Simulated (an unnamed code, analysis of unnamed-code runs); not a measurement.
# LiF (Fm-3m): V_F (F centre), q = 0, part 2 of 2

One charge state (0) of a vacancy in LiF (Fm-3m), run in a cell of 64 host atoms with 1 F taken out.

unnamed code; plane-wave PAW DFT, PBE0; relaxation and single points of a defect supercell.

So far: Set-up; Relaxation, PBE0.

## Step 3: Single point

Level of this step: plane-wave PAW DFT, PBE0; single point of a neutral defect supercell on the structure relaxed with PBE0 (unnamed code).

This run also reports how far each state near the gap is spread, and the spin density at the nuclei.

The input, q0_M1.point/input.yaml:

```yaml
crystal:
  checkpoint: "../q0_M1.relax_smeared.run"
  host: checkpoint
basis:
  ecutwfc: 420
  xc_grid: 2
hamiltonian:
  xc: pbe0
kpoints:
  mp_grid: { grid: [1, 1, 1] }
magnetization:
  spin_polarized: true
  initial_magnetization: 1
  spin_locking: { lock_magnetization: hard }
scf:
  occupations: { method: fermi_dirac, width: 0.01 }
  max_iter: 100
output:
  forces: true
  eigenvalues: true
  charged_corrections:
    epsilon: 2.05
    static_epsilon: 11.08
    defect_position: [0.25, 0.5, 0.5]
  eigenstates: { localisation: true }
  populations: true
  efg: {}
  write_density: true
  write_potential: true
  volumetric_format: npy
checkpoint:
  read: "../q0_M1.relax_smeared.run"
  write: "../q0_M1.point.run"
  compress: false
  write_wavefunctions: false
  write_every: 100000
```

Started as:

```
> dft run input.yaml --threads 4 --pin off --max-ram 11304MiB --backend cpu --events-out ev --progress --plain --runs-dir out
```

Numbers of over 12 decimals in the logs are rounded to 6 here.

Log:

```text
[...]
Warning: at least one further symmetry operation maps every atom of the structure, as the run holds it, onto an atom to within 3.96e-5 (fractional), and is not used: no operation is sought that the atoms, as the run holds them, miss by more than 2.00e-5, [...]
crystal.checkpoint: the structure is that of <dir>, a `relax` run, at its step 5: its result, under pbe0 at a charge of 0 e; 63 atoms read, 0 with a starting moment; crystal.structure_sha256 for this input is
[...]
Crystal: 63 atoms, lattice volume = 538.353 Å³
Basis set: ecut = 420 eV, 10443 PW (Γ), exchange–correlation on 120×120×120 points (8 copies of the dense FFT grid, shifted against one another)
Bands: 220, of which v1, the nominal top of the filled ones, is band 157 counted from 1 (156 counted from 0)
Symmetry: 1 space group operations
[...]
k-points: 1
[...]
Stability of the state it starts from, as read at its close in the collinear treatment: not read, because the functional holds exact exchange (a hybrid, or Hartree-Fock), whose exchange loop this test does not read (fock_operator); its run was given moments
[...]
Frozen-core exchange: fock
[...]
SCF iter   2: F=-31707.484976 eV  HF=-31707.484976 eV  |F-HF|=1.09e-10  |Δ(HF+E_count)|=  3.20e-10  Δρ=3.52e-7 (↑3.52e-7 ↓3.52e-7)  dr2=7.06e-10  dr2_m=3.42e-12  M=1.000 μB ∫|m|=1.017 μB  ethr=3.73e-12 (applied; sched 1.00e-12)  ⟨swp⟩=2.0  Hψ=753  notcnv=0
SCF 1 converged in 2 iterations: F = -31707.484976 eV  dr2 = 7.06e-10
[...]
hybrid outer 1: dexx = +1.955e-11 eV, tail = 1.50e-9 eV
[...]
SCF iter   1: F=—  HF=-31707.484976 eV  |F-HF|=—  |Δ(HF+E_count)|=         —  Δρ=3.48e-7 (↑3.48e-7 ↓3.48e-7)  dr2=6.62e-10  dr2_m=3.30e-12  M=1.000 μB ∫|m|=1.017 μB  β_m=0.30  ethr=5.07e-12 (applied; sched 2.39e-12)  ⟨swp⟩=15.0  Hψ=1026  notcnv=0
SCF iter   2: F=-31707.484976 eV  HF=-31707.484976 eV  |F-HF|=3.64e-11  |Δ(HF+E_count)|=    0.00e0  Δρ=2.29e-7 (↑2.29e-7 ↓2.29e-7)  dr2=2.42e-10  dr2_m=1.64e-12  M=1.000 μB ∫|m|=1.017 μB  ethr=3.73e-12 (applied; sched 1.00e-12)  ⟨swp⟩=2.0  Hψ=753  notcnv=0
SCF 2 converged in 2 iterations: F = -31707.484976 eV  dr2 = 2.42e-10
[...]
Magnetization: 1.0000 μB (157.0000 up, 156.0000 down)
Absolute magnetization: 1.0179 μB (∫|ρ↑−ρ↓|, with the PAW one-centre terms)
[...]
Per-site moments (μB) at R_I (Å): [(5.250096381138805e-5, 0.836882), (0.000127341, 0.838051), (0.000281464, 0.832332), [... 60 left out ...]
Free energy (F): -31707.484976 eV
[...]
Internal energy: -31707.484976 eV  (E = F + TS)
E sigma→0 (E₀):  -31707.484976 eV
Fermi energy:    7.097166 (↑ 8.078609, ↓ 3.585296) eV
[...]
--- Forces (eV/Å), atoms counted from 1 ---
  atom   1  Li     0.00019903     0.00020538     0.00017491
  atom   2  Li     0.00069173     0.00087969     0.00124046
  [... 9 atoms left out ...]
  atom  12  Li     0.00006377     0.00215497     0.00034852
  [... 6 atoms left out ...]
  atom  19  Li    -0.00009391     0.00007534     0.00233196
  [... 4 atoms left out ...]
  atom  24  F     -0.00041635     0.00133935    -0.00105125
  atom  25  Li     0.00193565     0.00028338     0.00009773
  [... 1 atom left out ...]
  atom  27  Li    -0.00013114     0.00018920    -0.00218465
  atom  28  Li    -0.00022027    -0.00183004    -0.00005279
  atom  29  F     -0.00153056    -0.00013943     0.00106742
  atom  30  F     -0.00123826     0.00137159    -0.00040412
  atom  31  F      0.00013565     0.00137461     0.00112635
  [... 24 atoms left out ...]
  atom  56  Li    -0.00204163     0.00005473     0.00015618
  [... 7 atoms left out ...]
  max |Σ_I F_I| component: 2.09e-3 eV/Å
--- PAW observables at the nuclei: V_zz in 10²¹ V/m², potentials from the cell's mean, atoms counted from 1 ---
  [... 22 lines on atoms farther from the defect left out ...]
  atom  12  Li V_zz =    -0.026977   η = 0.0016   by run symmetry: allowed
            electrostatic potential = -166.613400 V   contact ρ = 93.975850 e/Å³   contact ρ_s (e/Å³): all electrons +0.140535, valence +0.135756
  [... 12 lines on atoms farther from the defect left out ...]
  atom  19  Li V_zz =    -0.027052   η = 0.0012   by run symmetry: allowed
[...]
atom  24  F  V_zz =    -0.106588   η = 0.2377   by run symmetry: allowed
[...]
atom  25  Li V_zz =    -0.027028   η = 0.0024   by run symmetry: allowed
[...]
atom  27  Li V_zz =    -0.026931   η = 0.0014   by run symmetry: allowed
[...]
atom  28  Li V_zz =    -0.026939   η = 0.0037   by run symmetry: allowed
[...]
atom  29  F  V_zz =    -0.106929   η = 0.2423   by run symmetry: allowed
[...]
atom  30  F  V_zz =    -0.106528   η = 0.2444   by run symmetry: allowed
[...]
atom  31  F  V_zz =    -0.106874   η = 0.2381   by run symmetry: allowed
[...]
atom  56  Li V_zz =    -0.026895   η = 0.0034   by run symmetry: allowed
[...]
--- Band table (eV) ---
[...]
--- Löwdin populations: 63 sites ---
  site symbol       q [e]    m [muB]
     0     Li      2.2062     0.0011
     1     Li      2.2061     0.0013
  [... 9 atoms left out ...]
    11     Li      2.2793     0.0990
  [... 6 atoms left out ...]
    18     Li      2.2793     0.0990
  [... 4 atoms left out ...]
    23      F      7.7459     0.0086
    24     Li      2.2793     0.0991
  [... 1 atom left out ...]
    26     Li      2.2793     0.0990
    27     Li      2.2793     0.0991
    28      F      7.7459     0.0086
    29      F      7.7459     0.0086
    30      F      7.7459     0.0086
  [... 24 atoms left out ...]
    55     Li      2.2793     0.0990
  [... 7 atoms left out ...]
  spilling = 0.005945 (of n_electrons = 313.000000)
```

It took 61 s on 4 threads of Arm Neoverse V2, shared host; peak memory 1.4 GiB.

From eigenstates.tsv, first k-point; energies on the run's zero. The participation number counts the atoms that a state is spread over, of 63; bands count from 0.

| spin | band | energy (eV) | occupation | participation | largest share on | share |
| --- | --- | --- | --- | --- | --- | --- |
| down | 150 | -1.730 | 1.00 | 23.1 | F14 | 0.07 |
| down | 151 | -1.730 | 1.00 | 23.4 | F45 | 0.07 |
| down | 152 | -1.730 | 1.00 | 18.8 | F29 | 0.07 |
| down | 153 | -1.537 | 1.00 | 32.9 | F39 | 0.04 |
| down | 154 | -1.537 | 1.00 | 32.8 | F6 | 0.04 |
| down | 155 | -1.537 | 1.00 | 32.9 | F22 | 0.04 |
| down | 156 | 8.696 | 0.00 | 11.4 | Li12 | 0.12 |
| down | 157 | 10.779 | 0.00 | 58.8 | Li12 | 0.02 |
| down | 158 | 12.243 | 0.00 | 25.0 | Li19 | 0.09 |
| down | 159 | 12.243 | 0.00 | 25.0 | Li28 | 0.09 |
| down | 160 | 12.243 | 0.00 | 25.0 | Li56 | 0.08 |
| up | 151 | -1.742 | 1.00 | 17.5 | F6 | 0.08 |
| up | 152 | -1.742 | 1.00 | 17.5 | F13 | 0.07 |
| up | 153 | -1.543 | 1.00 | 32.7 | F39 | 0.04 |
| up | 154 | -1.543 | 1.00 | 32.6 | F6 | 0.04 |
| up | 155 | -1.543 | 1.00 | 32.7 | F22 | 0.04 |
| up | 156 | 5.498 | 1.00 | 9.3 | Li12 | 0.13 |
| up | 157 | 10.659 | 0.00 | 61.1 | F38 | 0.02 |
| up | 158 | 11.770 | 0.00 | 16.2 | Li19 | 0.14 |
| up | 159 | 11.771 | 0.00 | 17.7 | Li12 | 0.10 |
| up | 160 | 11.771 | 0.00 | 17.7 | Li25 | 0.10 |
| up | 161 | 12.225 | 0.00 | 58.6 | Li18 | 0.02 |

Under PBE0 at the zone centre alone, the highest filled state is spin up, spread over 9 of 63 atoms, and the lowest empty one, 3.20 eV above it, is spin down, spread over 11 of 63 atoms.

Valence electrons by atom (Löwdin), nearest atoms first, with the excess over far atoms of the same element, which can also hold differences between inequivalent host sites (the log counts sites from 0):

| atom | distance from the centre (Å) | electrons | excess |
| --- | --- | --- | --- |
| Li28 | 2.09 | 2.279 | 0.073 |
| Li25 | 2.09 | 2.279 | 0.073 |
| Li27 | 2.10 | 2.279 | 0.073 |
| Li19 | 2.10 | 2.279 | 0.073 |
| Li56 | 2.10 | 2.279 | 0.073 |
| Li12 | 2.10 | 2.279 | 0.073 |
| F30 | 2.89 | 7.746 | 0.002 |
| F31 | 2.89 | 7.746 | 0.002 |

The atoms' spheres hold 0.19 of the 1 μB, none over 0.02 μB.

Contact couplings A = (2/3) μ0 ge μB gN μN ρs / (2S h), for each element's most abundant magnetic isotope:

| atom | isotope | distance from the centre (Å) | contact spin density (e/Å³) | A (MHz) |
| --- | --- | --- | --- | --- |
| F30 | 19F | 2.89 | 0.194 | 120.7 |
| F21 | 19F | 2.89 | 0.194 | 120.7 |
| F24 | 19F | 2.89 | 0.194 | 120.7 |
| F8 | 19F | 2.90 | 0.193 | 120.6 |
| F45 | 19F | 2.90 | 0.193 | 120.6 |
| F61 | 19F | 2.89 | 0.193 | 120.6 |
| F14 | 19F | 2.90 | 0.193 | 120.6 |
| F60 | 19F | 2.90 | 0.193 | 120.6 |
| F16 | 19F | 2.90 | 0.193 | 120.6 |
| F52 | 19F | 2.90 | 0.193 | 120.6 |

Spin density in the ac plane at fractional y = 0.500, through the centre, with atoms of Li and F within 0.45 Å of it.

Ten even steps from '_' (0.000 e/Å³) to '@' (0.089 e/Å³), each cell a mean:
```
______________________________________________
______________________________________________
______________________________________________
______________________________________________
____________..________________________________
--..________________..--______________________
::______........______::______________________
______..--------::____________________________
____..--++****++--::__________________________
__..--++##%%%%##++--..________________________
__..==**%%@@@@%%**==..________________________
__..==**%%@@@@%%##==::__..__________________..
__..--**%%@@@@%%**--..________________________
__..::==**####**==::..________________________
____..::==++++==::..__________________________
..____....::::....____..______________________
==..________________..--______________________
..________....________..______________________
______________________________________________
______________________________________________
______________________________________________
______________________________________________
______________________________________________
```
Columns run along a (8.1 Å), rows up along c (8.1 Å). Atoms in or near the plane, at fractional coordinates: Li at (0.00, 0.00), Li at (0.25, 0.24), F at (0.00, 0.25), F at (0.25, 0.00), Li at (0.99, 0.50), Li at (0.25, 0.76), F at (0.00, 0.75), Li at (0.50, 0.00), Li at (0.75, 0.25), F at (0.50, 0.25), F at (0.75, 0.00), Li at (0.51, 0.50), Li at (0.75, 0.75), F at (0.50, 0.75) and more.

Electrostatic potential energy in the ac plane at fractional y = 0.500, through the centre, with atoms of Li and F within 0.45 Å of it. With pseudopotentials it is smooth inside the atoms' cores, unlike the true potential.

Ten even steps from '_' (-39 eV) to '@' (8 eV), each cell a mean:
```
--++%%@@++____==@@%%++----**@@%%::__::%%@@##--
**%%@@@@@@****%%@@@@%%**##%%@@@@##++##@@@@%%##
@@@@@@@@@@@@@@@@@@@@@@@@@@@@@@@@@@@@@@@@@@@@@@
##%%@@@@%%####%%@@@@@@####@@@@@@%%##%%@@@@@@##
__==@@@@**----**%%@@==....**@@%%++--==%%@@##..
__::%%%%++::::++%%%%::____==@@##--..--##@@++__
..==@@@@##====##@@@@++..::##@@%%++--++%%@@##::
##@@@@@@@@%%%%@@@@@@@@##%%@@@@@@%%##%%@@@@@@%%
@@@@@@@@@@@@@@@@@@@@@@@@@@@@@@@@@@@@@@@@@@@@@@
**%%@@@@@@@@@@@@@@@@%%****%%@@@@##++##@@@@%%**
::++%%@@@@@@@@@@@@%%**----**@@%%::__..##@@**--
::++%%@@@@@@@@@@@@%%++::::++%%##..____##%%**::
==##@@@@@@@@@@@@@@@@##++++##@@@@==::==%%@@##++
%%@@@@@@@@@@@@@@@@@@@@%%%%@@@@@@@@%%@@@@@@@@%%
@@@@@@@@@@@@@@@@@@@@@@@@@@@@@@@@@@%%@@@@@@@@@@
--##@@@@%%****%%@@@@##====%%@@%%**++**%%@@%%++
__::%%@@**----++%%@@--____++@@##==::--##@@**__
__::%%%%++::::++%%@@--____++@@##==..--##@@**__
--##@@@@##++++##@@@@##--==%%@@%%**++**%%@@%%++
@@@@@@@@@@%%%%@@@@@@@@@@@@@@@@@@@@%%@@@@@@@@@@
%%%%@@@@@@%%%%@@@@@@%%%%%%@@@@@@@@%%@@@@@@@@%%
==**%%@@##::::**@@@@**==++##@@@@==::==%%@@%%++
..==%%@@==____--@@%%==..::**@@##..____##@@**::
```
Columns run along a (8.1 Å; values clipped at the 3rd and 97th percentile), rows up along c (8.1 Å). Atoms in or near the plane, at fractional coordinates: Li at (0.00, 0.00), Li at (0.25, 0.24), F at (0.00, 0.25), F at (0.25, 0.00), Li at (0.99, 0.50), Li at (0.25, 0.76), F at (0.00, 0.75), Li at (0.50, 0.00), Li at (0.75, 0.25), F at (0.50, 0.25), F at (0.75, 0.00), Li at (0.51, 0.50), Li at (0.75, 0.75), F at (0.50, 0.75) and more.

Valence density in the ac plane at fractional y = 0.500, through the centre, with atoms of Li and F within 0.45 Å of it. It is the smooth field of the valence electrons, not physical close to the nuclei.

Ten even steps from '0' (0 e/Å³) to '9' (11 e/Å³), each cell a mean:
```
30001662000320003740002
00000110000000000110000
00000000000000000000000
10000000000100000000000
52000220002541001210014
94000440003971002620017
52000110001441000200003
00000000000000000000000
00000000000000000000000
00000000000000001110000
30000000000330003740002
50000000000440015951004
10000000000110002420001
00000000000000000000000
00000000000000000000000
21000000001220000000001
83000330003761001420016
83000440003861001520016
21000000001220000000001
00000000000000000000000
00000000000000000000000
10001331000110002420000
51002882001540015951003
```
Columns run along a (8.1 Å), rows up along c (8.1 Å). Atoms in or near the plane, at fractional coordinates: Li at (0.00, 0.00), Li at (0.25, 0.24), F at (0.00, 0.25), F at (0.25, 0.00), Li at (0.99, 0.50), Li at (0.25, 0.76), F at (0.00, 0.75), Li at (0.50, 0.00), Li at (0.75, 0.25), F at (0.50, 0.25), F at (0.75, 0.00), Li at (0.51, 0.50), Li at (0.75, 0.75), F at (0.50, 0.75) and more.

From the caveats of place-levels on the PBE0 run of this state at the zone centre alone, each cut to its opening words:

- charge 0 (1 μB): its only k-point is the zone centre, where a defect's energies can be off by tenths of an eV or more
- charge 0 (1 μB): flagged: stability check not made

## Step 4: What came out

```
charge                                                                 : 0
total moment                                                           : 1.00 μB, locked in the input
energy gained in the first finished relaxation of this state as set up : 0.33 eV, from the randomly displaced start
largest displacement from the ideal sites                              : 0.06 Å
atoms nearest to the centre                                            : Li 2.09, Li 2.09, Li 2.10, Li 2.10, Li 2.10, Li 2.10 Å
highest filled state at the first k-point                              : spin up, spread over 9 of 63 atoms
lowest empty state at the first k-point                                : 3.20 eV above it, spin down, spread over 11 of 63 atoms
largest contact hyperfine coupling                                     : 121 MHz (19F, F30)
```

**Reading.** At charge 0 the cell relaxes by 0.33 eV from its start (a figure that depends in part on that start) in its first finished relaxation; after the last one (PBE0) atoms stand up to 0.06 Å from the ideal sites; at the first k-point the highest filled state is spread over 9 of 63 atoms and the lowest empty one lies 3.20 eV above it. place-levels (PBE0) holds charge 0 at 1 μB. The energy fell by 0.330 eV from the randomly displaced start; against the sites as typed, Li19 ends farthest off, by 0.06 Å, once the mean shift is taken out. Limits: sampling at the zone centre alone can move energies of charged and open-shell states by tenths of an eV or more in cells of this size; the images are only 8.1 Å apart.

[Logs are printed without paths, hosts, clocks, repeated set-up lines and the standing remarks that a program may print on its own settings, such as how far it seeks lower states.]

[Hosts, paths, dates, database ids (printed as entryN), source tags and the programs' standing remarks are cut or masked in the printed files.]

[A defect's name tells the site on which it was built; relaxed atoms can leave that site.]

[For some hosts the program warned that the k-mesh of the response run may be too coarse for force constants and the static dielectric constant; such warnings are not shown here.]
